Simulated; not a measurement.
# Charge state 0 of V_O-V_Mg in MgO (Fm-3m)

One charge state (0) of a complex in MgO (Fm-3m), run in a cell of 54 host atoms with 1 O and 1 Mg taken out.

Calculated with an electronic-structure code; plane-wave PAW DFT, r2SCAN; relaxation and single points of a defect supercell.

### 1. Set-up

The cell holds 52 atoms: 26 Mg and 26 O. Its edges and angles: a = 8.925 Å, b = 8.925 Å, c = 8.925 Å, α = 60.0°, β = 60.0°, γ = 60.0°. It derives from MgO (space group Fm-3m). Nearest the centre at fractional (0.417, 0.583, 0.583): Mg28 at 2.35 Å, Mg32 at 2.35 Å, O12 at 2.35 Å, Mg45 at 2.35 Å, Mg49 at 2.35 Å, O29 at 2.35 Å, O16 at 2.35 Å, O33 at 2.35 Å.

Screening for the image-charge correction: ε∞ = 3.24, ε0 = 10.37, from a response run on this crystal (DFPT, PBEsol) at that run's own cell.

The cell's shortest repeat is 8.9 Å.

### 2. Relaxing the atoms, r2SCAN

Each atom starts 0.05 Å or so off its site in a random direction: a symmetric start keeps its symmetry, and would miss off-centre moves and Jahn–Teller distortions. Forces are taken at one point at (¼, ¼, ¼).

q0.relax/input.yaml

```yaml
crystal:
  lattice:
    - [0.0, 6.31124291, 6.31124291]
    - [6.31124291, 0.0, 6.31124291]
    - [6.31124291, 6.31124291, 0.0]
  atoms:
    - { symbol: Mg, position: [0.0, 0.0, 0.0] }
    - { symbol: O, position: [0.16666667, 0.16666667, 0.16666667] }
    - { symbol: Mg, position: [0.0, 0.0, 0.33333333] }
    - { symbol: O, position: [0.16666667, 0.16666667, 0.5] }
    - { symbol: Mg, position: [0.0, 0.0, 0.66666667] }
    - { symbol: O, position: [0.16666667, 0.16666667, 0.83333333] }
    - { symbol: Mg, position: [0.0, 0.33333333, 0.0] }
    - { symbol: O, position: [0.16666667, 0.5, 0.16666667] }
    - { symbol: Mg, position: [0.0, 0.33333333, 0.33333333] }
    - { symbol: O, position: [0.16666667, 0.5, 0.5] }
    - { symbol: Mg, position: [0.0, 0.33333333, 0.66666667] }
    - { symbol: O, position: [0.16666667, 0.5, 0.83333333] }
    - { symbol: Mg, position: [0.0, 0.66666667, 0.0] }
    - { symbol: O, position: [0.16666667, 0.83333333, 0.16666667] }
    - { symbol: Mg, position: [0.0, 0.66666667, 0.33333333] }
    - { symbol: O, position: [0.16666667, 0.83333333, 0.5] }
    - { symbol: Mg, position: [0.0, 0.66666667, 0.66666667] }
    - { symbol: O, position: [0.16666667, 0.83333333, 0.83333333] }
    - { symbol: Mg, position: [0.33333333, 0.0, 0.0] }
    - { symbol: O, position: [0.5, 0.16666667, 0.16666667] }
    - { symbol: Mg, position: [0.33333333, 0.0, 0.33333333] }
    - { symbol: O, position: [0.5, 0.16666667, 0.5] }
    - { symbol: Mg, position: [0.33333333, 0.0, 0.66666667] }
    - { symbol: O, position: [0.5, 0.16666667, 0.83333333] }
    - { symbol: Mg, position: [0.33333333, 0.33333333, 0.0] }
    - { symbol: O, position: [0.5, 0.5, 0.16666667] }
    - { symbol: Mg, position: [0.33333333, 0.33333333, 0.33333333] }
    - { symbol: Mg, position: [0.33333333, 0.33333333, 0.66666667] }
    - { symbol: O, position: [0.5, 0.5, 0.83333333] }
    - { symbol: Mg, position: [0.33333333, 0.66666667, 0.0] }
    - { symbol: O, position: [0.5, 0.83333333, 0.16666667] }
    - { symbol: Mg, position: [0.33333333, 0.66666667, 0.33333333] }
    - { symbol: O, position: [0.5, 0.83333333, 0.5] }
    - { symbol: O, position: [0.5, 0.83333333, 0.83333333] }
    - { symbol: Mg, position: [0.66666667, 0.0, 0.0] }
    - { symbol: O, position: [0.83333333, 0.16666667, 0.16666667] }
    - { symbol: Mg, position: [0.66666667, 0.0, 0.33333333] }
    - { symbol: O, position: [0.83333333, 0.16666667, 0.5] }
    - { symbol: Mg, position: [0.66666667, 0.0, 0.66666667] }
    - { symbol: O, position: [0.83333333, 0.16666667, 0.83333333] }
    - { symbol: Mg, position: [0.66666667, 0.33333333, 0.0] }
    - { symbol: O, position: [0.83333333, 0.5, 0.16666667] }
    - { symbol: Mg, position: [0.66666667, 0.33333333, 0.33333333] }
    - { symbol: O, position: [0.83333333, 0.5, 0.5] }
    - { symbol: Mg, position: [0.66666667, 0.33333333, 0.66666667] }
    - { symbol: O, position: [0.83333333, 0.5, 0.83333333] }
    - { symbol: Mg, position: [0.66666667, 0.66666667, 0.0] }
    - { symbol: O, position: [0.83333333, 0.83333333, 0.16666667] }
    - { symbol: Mg, position: [0.66666667, 0.66666667, 0.33333333] }
    - { symbol: O, position: [0.83333333, 0.83333333, 0.5] }
    - { symbol: Mg, position: [0.66666667, 0.66666667, 0.66666667] }
    - { symbol: O, position: [0.83333333, 0.83333333, 0.83333333] }
  host:
    repeats: [3, 3, 3]
    atoms:
      - { symbol: Mg, position: [0.0, 0.0, 0.0] }
      - { symbol: O, position: [0.5, 0.5, 0.5] }
basis:
  ecutwfc: 500
  xc_grid: 2
hamiltonian:
  xc: r2scan
  pseudopotentials: { kind: paw, paw: { folder: soft_1 } }
kpoints:
  mp_grid: { grid: [1, 1, 1], shift: [0.25, 0.25, 0.25] }
scf:
  occupations: { method: fixed }
  max_iter: 80
output:
  forces: true
  charged_corrections:
    epsilon: 3.24
    static_epsilon: 10.37
    defect_position: [0.416667, 0.583333, 0.583333]
relax:
  f_tol: 0.02
  max_steps: 80
  random_displacement: { amplitude: 0.05, seed: 9587 }
checkpoint:
  write: "../q0.relax.run"
  compress: false
  write_wavefunctions: true
  write_every: 100000
```

The run is started by

```sh
$ dft run input.yaml --threads 4 --pin off --max-ram 7536MiB --backend cpu --events-out ev --progress --plain --runs-dir out
```

Numbers of over 12 decimals in the logs are rounded to 6 here.

The log of the run:

```text
[... repeated set-up lines and file paths are left out, and long positions are rounded to six places ...]
Engine: dft, aarch64-unknown-linux-gnu
Pseudopotentials: kind: paw
Pseudopotential: Mg, paw, valence charge 10, recommended cutoff 500 eV (meta_gga), soft_1/Mg.paw
Pseudopotential: O, paw, valence charge 6, recommended cutoff 500 eV (meta_gga), soft_1/O.paw
Functional definition: r2SCAN
  parameter k0 = 0.174
  parameter k1 = 0.065
  parameter a1 = 4.9479
  exchange = r2scan_x(k0 = k0, k1 = k1, a1 = a1)
  correlation = r2scan_c
Crystal: 52 atoms, lattice volume = 502.776 Å³
Basis set: ecut = 500 eV, 12675 PW (Γ), exchange–correlation on 144×144×144 points (8 copies of the dense FFT grid, shifted against one another)
Bands: 260, of which v1, the nominal top of the filled ones, is band 208 counted from 1 (207 counted from 0)
Symmetry: 1 space group operations
k-points: 1
Non-local potential: Mg, projectors of the file, l = 0: 3, l = 1: 2, l = 2: 1
Non-local potential: O, projectors of the file, l = 0: 2, l = 1: 2, l = 2: 1
PAW form: soft (Blöchl's): semilocal exchange-correlation on the pseudo side does not see the compensation charge
PAW frozen core: Mg, regenerated for the run's functional (the file was generated under x = pbe(κ = 0.804, μ = 0.219515), c = pbe(β = 0.066725))
PAW frozen core: O, regenerated for the run's functional (the file was generated under x = pbe(κ = 0.804, μ = 0.219515), c = pbe(β = 0.066725))
PAW one-centre angular grid: Mg, 302 points (default); XC on 224 Gauss nodes
PAW one-centre angular grid: O, 302 points (default); XC on 160 Gauss nodes
Initial density: superposition of atomic densities (chi_scale 0.1, normalization cell, long waves kept (reshape's long-wave potential 0.27 eV rms))
Initial wavefunctions: pseudopotential atomic-orbital guess
Functional: x = r2scan, c = r2scan; τ floored in thin density (d = 2e-4 eV/Å³)
SCF iter   1: F=—  HF=-64938.617467 eV  |F-HF|=—  |Δ(HF+E_count)|=         —  Δρ=7.88e-2  dr2=1.87e1  dr2_τ=1.81e0  ethr=3.10e-3  ⟨swp⟩=5.0  Hψ=752  notcnv=0  defer=50
preconditioner: auto → Resta (q_TF=auto, 2.643 Å⁻¹)  ε∞=3.0  [insulator: Δε(μ)=1.850 eV  Ē_g=16.741 eV  n_scr=168 (ndim 8)  ℏωp=23.9 eV  f_vac=0.003  ε∞_Penn≈3.0]
SCF iter   2: F=—  HF=-64944.663205 eV  |F-HF|=—  |Δ(HF+E_count)|=    6.05e0  Δρ=4.03e-2  dr2=5.70e0  dr2_τ=2.53e-1  ethr=3.10e-3  ⟨swp⟩=2.0  Hψ=464  notcnv=0  defer=50
SCF iter   3: F=—  HF=-64947.853210 eV  |F-HF|=—  |Δ(HF+E_count)|=    3.19e0  Δρ=8.98e-3  dr2=2.54e-1  dr2_τ=2.73e-2  ethr=1.37e-3  ⟨swp⟩=3.0  Hψ=400  notcnv=0  defer=50
SCF iter   4: F=—  HF=-64948.020786 eV  |F-HF|=—  |Δ(HF+E_count)|=   1.68e-1  Δρ=4.02e-3  dr2=7.56e-2  dr2_τ=7.87e-3  ethr=6.11e-5  ⟨swp⟩=3.0  Hψ=384  notcnv=0  defer=50
SCF iter   5: F=—  HF=-64948.010631 eV  |F-HF|=—  |Δ(HF+E_count)|=   1.02e-2  Δρ=1.02e-3  dr2=4.04e-3  dr2_τ=3.00e-4  ethr=1.82e-5  ⟨swp⟩=3.0  Hψ=319  notcnv=0  defer=50
SCF iter   6: F=—  HF=-64948.015609 eV  |F-HF|=—  |Δ(HF+E_count)|=   4.98e-3  Δρ=6.96e-4  dr2=2.37e-3  dr2_τ=1.97e-4  ethr=9.70e-7  ⟨swp⟩=3.0  Hψ=319  notcnv=0  defer=50
SCF iter   7: F=—  HF=-64948.015672 eV  |F-HF|=—  |Δ(HF+E_count)|=   6.29e-5  Δρ=1.65e-4  dr2=1.55e-4  dr2_τ=1.03e-5  ethr=5.71e-7  ⟨swp⟩=2.0  Hψ=343  notcnv=0  defer=50
SCF iter   8: F=—  HF=-64948.015842 eV  |F-HF|=—  |Δ(HF+E_count)|=   1.70e-4  Δρ=1.25e-4  dr2=7.00e-5  dr2_τ=6.39e-6  ethr=3.73e-8  ⟨swp⟩=2.0  Hψ=396  notcnv=0  defer=50
SCF iter   9: F=-64948.015858 eV  HF=-64948.015852 eV  |F-HF|=5.32e-6  |Δ(HF+E_count)|=   1.08e-5  Δρ=2.76e-5  dr2=3.82e-6  dr2_τ=2.94e-7  ethr=2.40e-9  ⟨swp⟩=3.0  Hψ=950  notcnv=0
SCF 1 converged in 9 iterations: F = -64948.015858 eV  dr2 = 3.82e-6
  greatest PAW one-centre occupation: 1.000 electrons in one spin orbital (limit 2), on the Mg atom at site 34 (counted from 0), in its partial waves of l = 0
relax step   1: F+E_penalty+E_count = -64948.01585782 eV  Δ(F+E_penalty+E_count) = +0.000e0 eV  max|allowed force component| = 2.626e0 eV/Å  Δτ_max = 0.0000 Å  (9 SCF iters, dr2 threshold 1.00e-5 eV, accepted)
[... the SCF cycles and remarks between the steps are left out from here to the last step ...]
relax step   2: F+E_penalty+E_count = -64950.62336209 eV  Δ(F+E_penalty+E_count) = -2.608e0 eV  max|allowed force component| = 9.964e-1 eV/Å  Δτ_max = 0.1855 Å  (6 SCF iters, dr2 threshold 1.00e-4 eV, accepted)
relax step   3: F+E_penalty+E_count = -64951.17298116 eV  Δ(F+E_penalty+E_count) = -5.496e-1 eV  max|allowed force component| = 4.025e-1 eV/Å  Δτ_max = 0.1082 Å  (6 SCF iters, dr2 threshold 6.21e-5 eV, accepted)
relax step   4: F+E_penalty+E_count = -64951.21789771 eV  Δ(F+E_penalty+E_count) = -4.492e-2 eV  max|allowed force component| = 1.868e-2 eV/Å  Δτ_max = 0.0273 Å  (5 SCF iters, dr2 threshold 2.33e-5 eV, accepted)
iter 1 solved again at ethr=1.27e-9 eV; its pass at ethr=3.10e-3 eV (dr2=5.30e-6 eV) is discarded
SCF iter   1: F=—  HF=-64951.217898 eV  |F-HF|=—  |Δ(HF+E_count)|=         —  Δρ=3.55e-5  dr2=5.30e-6  dr2_τ=4.92e-7  ethr=1.27e-9  ⟨swp⟩=1.0  Hψ=634  notcnv=0  defer=50
SCF iter   2: F=—  HF=-64951.217899 eV  |F-HF|=—  |Δ(HF+E_count)|=   4.03e-7  Δρ=1.88e-5  dr2=1.66e-6  dr2_τ=1.08e-7  ethr=1.27e-9  ⟨swp⟩=2.0  Hψ=307  notcnv=0  defer=50
SCF iter   3: F=—  HF=-64951.217899 eV  |F-HF|=—  |Δ(HF+E_count)|=   5.02e-7  Δρ=8.60e-6  dr2=3.89e-7  dr2_τ=3.79e-8  ethr=3.98e-10  ⟨swp⟩=2.0  Hψ=313  notcnv=0  defer=50
SCF iter   4: F=-64951.217899 eV  HF=-64951.217899 eV  |F-HF|=2.72e-9  |Δ(HF+E_count)|=   5.68e-8  Δρ=1.20e-6  dr2=6.05e-9  dr2_τ=3.04e-10  ethr=2.40e-11  ⟨swp⟩=3.0  Hψ=871  notcnv=0
SCF 5 converged in 4 iterations: F = -64951.217899 eV  dr2 = 6.05e-9
relax step   5: F+E_penalty+E_count = -64951.21789935 eV  Δ(F+E_penalty+E_count) = -1.639e-6 eV  max|allowed force component| = 1.863e-2 eV/Å  Δτ_max = 0.0000 Å  (4 SCF iters, accepted)
NSCF: frozen V_eff on 1 k-points
the band table was solved once a step of the walk had ended and its energy, with any forces and stress, was formed, with the checks that follow a solve (1111 applications of the Hamiltonian). They found nothing against the state; [...]
iter 1 solved again at ethr=1.47e-12 eV; its pass at ethr=3.10e-3 eV (dr2=6.11e-9 eV) is discarded
SCF iter   1: F=—  HF=-64951.217899 eV  |F-HF|=—  |Δ(HF+E_count)|=         —  Δρ=1.20e-6  dr2=6.07e-9  dr2_τ=3.05e-10  ethr=1.47e-12  ⟨swp⟩=2.0  Hψ=798  notcnv=0
SCF iter   2: F=-64951.217899 eV  HF=-64951.217899 eV  |F-HF|=1.24e-9  |Δ(HF+E_count)|=   1.90e-9  Δρ=7.14e-7  dr2=2.66e-9  dr2_τ=9.21e-11  ethr=1.46e-12  ⟨swp⟩=2.0  Hψ=472  notcnv=0
SCF 6 converged in 2 iterations: F = -64951.217899 eV  dr2 = 2.66e-9
NSCF: frozen V_eff on 1 k-points
the band table was solved once a step of the walk had ended and its energy, with any forces and stress, was formed, with the checks that follow a solve (783 applications of the Hamiltonian). They found nothing against the state; [...]
SCF converged after 2 iterations
Free energy (F): -64951.217899 eV
Harris-Foulkes:  -64951.217899 eV  (|F-HF|=1.24e-9)
Internal energy: -64951.217899 eV  (E = F + TS)
E sigma→0 (E₀):  -64951.217899 eV
Fermi energy:    7.422708 eV
--- Per-component energies (eV) ---
  E_band       = -8321.160140
  E_kinetic    = 6357.682204
  E_local      = -46479.328029  (includes V_loc(G=0)·N_el)
  E_nonlocal   = 6414.632208
  E_hartree    = 15761.359841
  E_xc         = -2564.618107
  E_vxc        = -3695.072652  (∫ρ·V_xc dr)
  E_paw        = -12198.390702  (= ΣΔE_a)
  E_vpaw       = -2678.338045  (= ΣTr[D̂ρ^β])
  E_aug_tail   = 0.006631  (compensation charges beyond the density's cutoff)
  E_vtau       = 236.536433  (kinetic-family band-sum trace: ∫τ·v_τ [+ j·A + Jᵃ·Aᵃ] dr)
  E_ewald      = -32241.050068
  E_core_change = -1.511879  (= ΣΔE_core)
  E_smearing   = -0.000000  (= −TS)
  E_closure    = -0.000000  (closes the sum)
  Σ components = -64951.217899   (vs F -64951.217899, Δ=0.00e0)
--- Forces (eV/Å), atoms counted from 1 ---
  atom   1  Mg    -0.00673424    -0.00095523     0.00158857
  atom   2  O     -0.00230053    -0.00276765     0.00007076
  [... 7 atoms left out ...]
  atom  10  O     -0.00183704     0.00701101     0.00896863
  [... 1 atom left out ...]
  atom  12  O      0.00963557    -0.00416115     0.00125336
  [... 3 atoms left out ...]
  atom  16  O      0.01104129    -0.00454206    -0.00321738
  [... 8 atoms left out ...]
  atom  25  Mg    -0.00273313    -0.00099335     0.00279110
  [... 2 atoms left out ...]
  atom  28  Mg     0.00215368    -0.00108642     0.00137615
  atom  29  O      0.01600497    -0.00273798     0.00587997
  [... 2 atoms left out ...]
  atom  32  Mg     0.00695663     0.00536149     0.00333383
  atom  33  O      0.01436312     0.00602870     0.00214977
  [... 11 atoms left out ...]
  atom  45  Mg    -0.00025079    -0.00383027     0.00105560
  [... 3 atoms left out ...]
  atom  49  Mg     0.00330981    -0.00270916    -0.00914622
  [... 3 atoms left out ...]
  max |Σ_I F_I| component: 4.22e-3 eV/Å
--- Band table (eV) ---
  k-point 0: bands = ["-68.0905", "-68.0378", "-68.0363", "-68.0357", [... 252 left out ...] "20.7656", "20.7930", "20.7963", "20.8903"]
--- Relaxed structure (5 steps of the walk, 5 accepted, 0 SCFs on fresh bases) ---
  F+E_penalty+E_count = -64951.21789935 eV   max|allowed force component| = 1.863e-2 eV/Å
  atoms:
    - { symbol: Mg, position: [0.001059, -0.000926, -0.001720] }
    - { symbol: O, position: [0.165206, 0.167232, 0.166449] }
    [... 7 atoms left out ...]
    - { symbol: O, position: [0.171363, 0.500537, 0.499763] }
    [... 1 atom left out ...]
    - { symbol: O, position: [0.158629, 0.487991, 0.840672] }
    [... 3 atoms left out ...]
    - { symbol: O, position: [0.158707, 0.841362, 0.487231] }
    [... 8 atoms left out ...]
    - { symbol: Mg, position: [0.332695, 0.341470, -0.007575] }
    [... 2 atoms left out ...]
    - { symbol: Mg, position: [0.314759, 0.322702, 0.684589] }
    - { symbol: O, position: [0.512087, 0.488104, 0.840843] }
    [... 2 atoms left out ...]
    - { symbol: Mg, position: [0.314742, 0.685374, 0.321854] }
    - { symbol: O, position: [0.512063, 0.841620, 0.487320] }
    [... 11 atoms left out ...]
    - { symbol: Mg, position: [0.677342, 0.322753, 0.684636] }
    [... 3 atoms left out ...]
    - { symbol: Mg, position: [0.677391, 0.685465, 0.321893] }
    [... 3 atoms left out ...]
```

Elapsed: 67 s, on 4 threads of Arm Neoverse V1, shared host; peak memory 1.4 GiB; 4.2 min of CPU time.

Relaxation path:

| step | energy less that of the first step (eV) | largest force component (eV/Å) |
| --- | --- | --- |
| 1 | 0.0000 | 2.6261 |
| 2 | -2.6075 | 0.9964 |
| 3 | -3.1571 | 0.4025 |
| 4 | -3.2020 | 0.0187 |
| 5 | -3.2020 | 0.0186 |

The atoms that moved most (Å, from the sites as typed, ahead of the random displacement, the mean shift of all atoms taken out):

| atom | dx | dy | dz | length |
| --- | --- | --- | --- | --- |
| Mg49 | 0.046 | 0.000 | 0.185 | 0.191 |
| Mg32 | 0.045 | -0.185 | 0.000 | 0.191 |
| Mg45 | 0.046 | 0.185 | 0.000 | 0.191 |
| Mg28 | 0.046 | 0.000 | -0.185 | 0.191 |
| Mg43 | -0.154 | 0.000 | 0.000 | 0.154 |
| O29 | -0.028 | 0.128 | 0.000 | 0.131 |
| O12 | -0.030 | 0.000 | -0.127 | 0.131 |
| O33 | -0.028 | 0.000 | 0.128 | 0.131 |

The largest force component ends at 0.0186 eV/Å, within the tolerance of 0.02 eV/Å. The energy fell by 3.20 eV, counted from the randomly displaced start.

The atoms nearest to the centre after the run:

| atom | distance (Å) |
| --- | --- |
| O29 | 2.452 |
| O12 | 2.453 |
| O33 | 2.456 |
| O16 | 2.457 |
| Mg45 | 2.496 |
| Mg28 | 2.499 |
| Mg49 | 2.501 |
| Mg32 | 2.505 |

(Part 1 of 2 ends here.)

[Logs are printed without paths, hosts, clocks, repeated set-up lines and the standing remarks that a program may print on its own settings, such as how far it seeks lower states.]

[Hosts, paths, dates, database ids (printed as entryN), source tags and the programs' standing remarks are cut or masked in the printed files.]

[A defect's name tells the site on which it was built; relaxed atoms can leave that site.]

[For some hosts the program warned that the k-mesh of the response run may be too coarse for force constants and the static dielectric constant; such warnings are not shown here.]
